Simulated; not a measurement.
# V_N in GaN (P6_3mc), charge +1, part 2 of 2

One charge state (+1) of a vacancy in GaN (P6_3mc), run in a cell of 72 host atoms with 1 N taken out.

Plane-wave PAW DFT, r2SCAN and HSE06; relaxation and single points of a defect supercell at fixed charge in a uniform background.

So far. Step 3 (Levels and charges at this geometry): Under r2SCAN at the first k-point of a 2×2×2 shifted mesh, the highest filled state is spread over 18 of 71 atoms, and the lowest empty one, 2.98 eV above it, is spread over 11 of 71 atoms.

**4. Relaxing the atoms, HSE06**

Level of this step: plane-wave PAW DFT, HSE06; relaxation of all atoms of a supercell at fixed charge in a uniform background.

A change of functional changes the forces, most of all where a carrier localises, so the structure is relaxed again under HSE06.

The sampling is now one point at (¼, ¼, ¼).

qp1.hrelax/input.yaml

```yaml
crystal:
  checkpoint: "../qp1.relax.run"
  host: checkpoint
total_charge: 1
basis:
  ecutwfc: 420
  xc_grid: 2
hamiltonian:
  xc: hse06
kpoints:
  mp_grid: { grid: [1, 1, 1], shift: [0.25, 0.25, 0.25] }
scf:
  occupations: { method: fixed }
  max_iter: 60
output:
  forces: true
  charged_corrections:
    epsilon: [5.84, 5.84, 6.02]
    static_epsilon: [10.1, 10.1, 11.18]
    defect_position: [0.555556, 0.444444, 0.437946]
relax:
  f_tol: 0.03
  max_steps: 40
  escape_saddle: false
checkpoint:
  write: "../qp1.hrelax.run"
  compress: false
  write_wavefunctions: true
  write_every: 100000
```

Launch:

```sh
$ dft run input.yaml --threads 32 --pin off --max-ram 84787MiB --backend cuda --events-out ev --progress --plain --runs-dir out --max-vram 78GiB
```

Numbers of over 12 decimals in the logs are rounded to 6 here.

Output:

```text
[...]
Warning: kpoints.mp_grid.shift: disabling space-group detection — at a shift other than 0 and half a step a hybrid functional's run that is held to the crystal's symmetry can end above its lowest state, and by default nothing tells of it, so the full k-mesh [...]
[...]
exact exchange: scf.exx.singularity resolves to wigner_seitz, which cuts the screened interaction at the faces of the exchange supercell's Wigner-Seitz cell, so that each pair interacts once, at the shortest of its separations (the periodic images that this [...]
[...]
davidson cushion auto → on  (no smearing: the cushion is to keep the highest requested band from converging to the state above it; pin scf.eigensolver.cushion to override)
[...]
Crystal: 71 atoms, lattice volume = 818.710 Å³
Basis set: ecut = 420 eV, 15995 PW (Γ), exchange–correlation on 128×128×144 points (8 copies of the dense FFT grid, shifted against one another)
[...]
Free energy (F): -149688.308980 eV
[...]
Internal energy: -149688.308980 eV  (E = F + TS)
E sigma→0 (E₀):  -149688.308980 eV
Fermi energy:    9.005647 eV
[...]
--- Forces (eV/Å), atoms counted from 1 ---
  atom   1  Ga    -0.00280559     0.00092132    -0.00688826
  atom   2  Ga    -0.00015707     0.00017400    -0.00423836
  [... 4 atoms left out ...]
  [... 65 more lines of this table ...]
  max |Σ_I F_I| component: 2.00e-3 eV/Å
[...]
--- Band table (eV) ---
[...]
guard bands above this table: 36 of the run's 392 bands. The solve was not asked for them (output.publish_guard_bands: true or output.eigenvalues: true publishes all)
--- Relaxed structure (3 steps of the walk, 3 accepted, 0 SCFs on fresh bases) ---
  F+E_penalty+E_count = -149688.30898027 eV   max|allowed force component| = 2.461e-2 eV/Å
  atoms:
    - { symbol: Ga, position: [0.221470, 0.110784, 0.249012] }
    - { symbol: Ga, position: [0.110673, 0.221922, 0.499834] }
    [... 4 atoms left out ...]
  [... 65 more lines of this table ...]
```

Elapsed: 14 s, on 1 × NVIDIA GB200 with 32 threads of Arm Neoverse V2, shared host; peak memory 2.6 GiB; 61 s of CPU time.

Relaxation path:

| step | energy less that of the first step (eV) | largest force component (eV/Å) |
| --- | --- | --- |
| 1 | 0.0000 | 0.1363 |
| 2 | -0.0022 | 0.0353 |
| 3 | -0.0026 | 0.0246 |

The atoms that moved most (Å):

| atom | dx | dy | dz | length |
| --- | --- | --- | --- | --- |
| Ga33 | 0.001 | 0.000 | -0.013 | 0.013 |
| Ga34 | -0.007 | 0.004 | 0.004 | 0.009 |
| Ga26 | -0.001 | -0.007 | 0.002 | 0.008 |
| Ga57 | 0.006 | 0.004 | 0.003 | 0.008 |

The largest force component ends at 0.0246 eV/Å, within the tolerance of 0.03 eV/Å. The energy fell by 0.00 eV.

The atoms nearest to the centre after the run:

| atom | distance (Å) |
| --- | --- |
| Ga34 | 1.955 |
| Ga26 | 1.973 |
| Ga57 | 1.977 |
| Ga33 | 1.998 |
| N39 | 3.157 |
| N32 | 3.158 |
| N28 | 3.158 |
| N59 | 3.160 |
| N63 | 3.161 |
| N35 | 3.164 |
| N27 | 3.169 |
| N11 | 3.169 |
| N58 | 3.171 |
| N3 | 3.172 |
| N42 | 3.172 |
| N66 | 3.177 |

**5. Levels and charges at this geometry**

This run also reports how far each state near the gap is spread.

qp1.hyb/input.yaml

```yaml
crystal:
  checkpoint: "../qp1.hrelax.run"
  host: checkpoint
total_charge: 1
basis:
  ecutwfc: 420
  xc_grid: 2
hamiltonian:
  xc: hse06
kpoints:
  mp_grid: { grid: [1, 1, 1], shift: [0.25, 0.25, 0.25] }
scf:
  occupations: { method: fixed }
  max_iter: 60
output:
  forces: true
  charged_corrections:
    epsilon: [5.84, 5.84, 6.02]
    static_epsilon: [10.1, 10.1, 11.18]
    defect_position: [0.555556, 0.444444, 0.437946]
  eigenvalues: true
  eigenstates: { localisation: true }
checkpoint:
  read: "../qp1.hrelax.run"
  write: "../qp1.hyb.run"
  compress: false
  write_wavefunctions: false
  write_every: 100000
```

Output:

```text
[...]
GPU FFT provider: cuFFT
GPU libraries: cuBLAS 13.8.1, cuFFT 12.4.0, cuSOLVER 12.3.2
[...]
Crystal: 71 atoms, lattice volume = 818.710 Å³
Basis set: ecut = 420 eV, 15995 PW (Γ), exchange–correlation on 128×128×144 points (8 copies of the dense FFT grid, shifted against one another)
Bands: 392, of which v1, the nominal top of the filled ones, is band 321 counted from 1 (320 counted from 0)
Symmetry: 1 space group operations
k-points: 1
[...]
GPU buffer pool allocated for 294912 grid points (all kernels)
GPU transforms: local potential and band sums: pruned to the plane-wave sphere, on 64×64×72
[...]
Exchange kernel: α = 0.2500, screened, ω = 0.2079 Å⁻¹, Wigner–Seitz truncation, v(0) = 874.3708 eV·Å³, q-mesh 1×1×1, nearest image of the exchange supercell L = 9.55 Å, pair-density grid 45×45×50, without the augmentation charges, whose exchange is taken in [...]
Frozen-core exchange: fock
[...]
SCF iter   2: F=-149688.308980 eV  HF=-149688.308980 eV  |Δ(HF+E_count)|=   1.80e-8  Δρ=1.11e-6  dr2=1.38e-8  Hψ=1010
SCF 1 converged in 2 iterations: F = -149688.308980 eV  dr2 = 1.38e-8
  Residual-converged pass: ⟨swp⟩=2.0  Hψ=792  notcnv=0  max |occ|·‖R‖ = 4.4e-6 eV (tolerance 6.7e-6 eV)  dr2=1.38e-8  dr2_onsite=4.43e-9  max |Δocc| = 0.0e0
[...]
hybrid outer 1: dexx = +2.025e-9 eV, tail = 3.72e-8 eV
[...]
SCF 2 converged in 3 iterations: F = -149688.308980 eV  dr2 = 7.78e-10
[...]
Free energy (F): -149688.308980 eV
[...]
Internal energy: -149688.308980 eV  (E = F + TS)
E sigma→0 (E₀):  -149688.308980 eV
Fermi energy:    9.005647 eV
[...]
--- Forces (eV/Å), atoms counted from 1 ---
  atom   1  Ga    -0.00262457     0.00123503    -0.00676141
  atom   2  Ga     0.00018995     0.00047600    -0.00436103
  [... 4 atoms left out ...]
  [... 65 more lines of this table ...]
  max |Σ_I F_I| component: 6.38e-5 eV/Å
[...]
--- Band table (eV) ---
[...]
```

Elapsed: 6.4 s, on 1 × NVIDIA GB200 with 32 threads; peak memory 2.6 GiB; 35 s of CPU time.

Under HSE06 at one point at (¼, ¼, ¼), the highest filled state is spread over 15 of 71 atoms, and the lowest empty one, 3.59 eV above it, is spread over 11 of 71 atoms.

**6. Results**

| Property | Result |
| --- | --- |
| charge | +1 |
| total moment | none, the run has no spin polarisation |
| energy gained in the first finished relaxation of this state as set up | 2.05 eV, from the randomly displaced start |
| largest displacement from the ideal sites (HSE06) | 0.04 Å, counted against the far atoms |
| atoms nearest to the centre (HSE06) | Ga 1.95, Ga 1.97, Ga 1.98, Ga 2.00, N 3.16, N 3.16, N 3.16, N 3.16, N 3.16, N 3.16, N 3.17, N 3.17, N 3.17, N 3.17 Å |
| highest filled state at the first k-point (r2SCAN, 2×2×2 shifted mesh) | spread over 18 of 71 atoms |
| lowest empty state at the first k-point (r2SCAN, 2×2×2 shifted mesh) | 2.98 eV above it, spread over 11 of 71 atoms |
| highest filled state at the first k-point (HSE06, one point at (¼, ¼, ¼)) | spread over 15 of 71 atoms |
| lowest empty state at the first k-point (HSE06, one point at (¼, ¼, ¼)) | 3.59 eV above it, spread over 11 of 71 atoms |

**Reading.** At charge +1 the cell relaxes by 2.05 eV from its start (a figure that depends in part on that start) in its first finished relaxation; after the last one (HSE06) atoms stand up to 0.04 Å from the ideal sites; at the first k-point (r2SCAN, 2×2×2 shifted mesh) the highest filled state is spread over 18 of 71 atoms and the lowest empty one lies 2.98 eV above it. The energy fell by 2.049 eV from the randomly displaced start; against the sites as typed, Ga33 ends farthest off, by 0.03 Å, once the mean shift is taken out. Under HSE06, first to last step the energy falls by 0.003 eV; the largest move, 0.013 Å, is that of Ga33. Limits (HSE06 results): one k-point off the zone centre stands for the whole zone.

[Logs are printed without paths, hosts, clocks, repeated set-up lines and the standing remarks that a program may print on its own settings, such as how far it seeks lower states.]

[Hosts, paths, dates, database ids (printed as entryN), source tags and the programs' standing remarks are cut or masked in the printed files.]

[A defect's name tells the site on which it was built; relaxed atoms can leave that site.]

[For some hosts the program warned that the k-mesh of the response run may be too coarse for force constants and the static dielectric constant; such warnings are not shown here.]
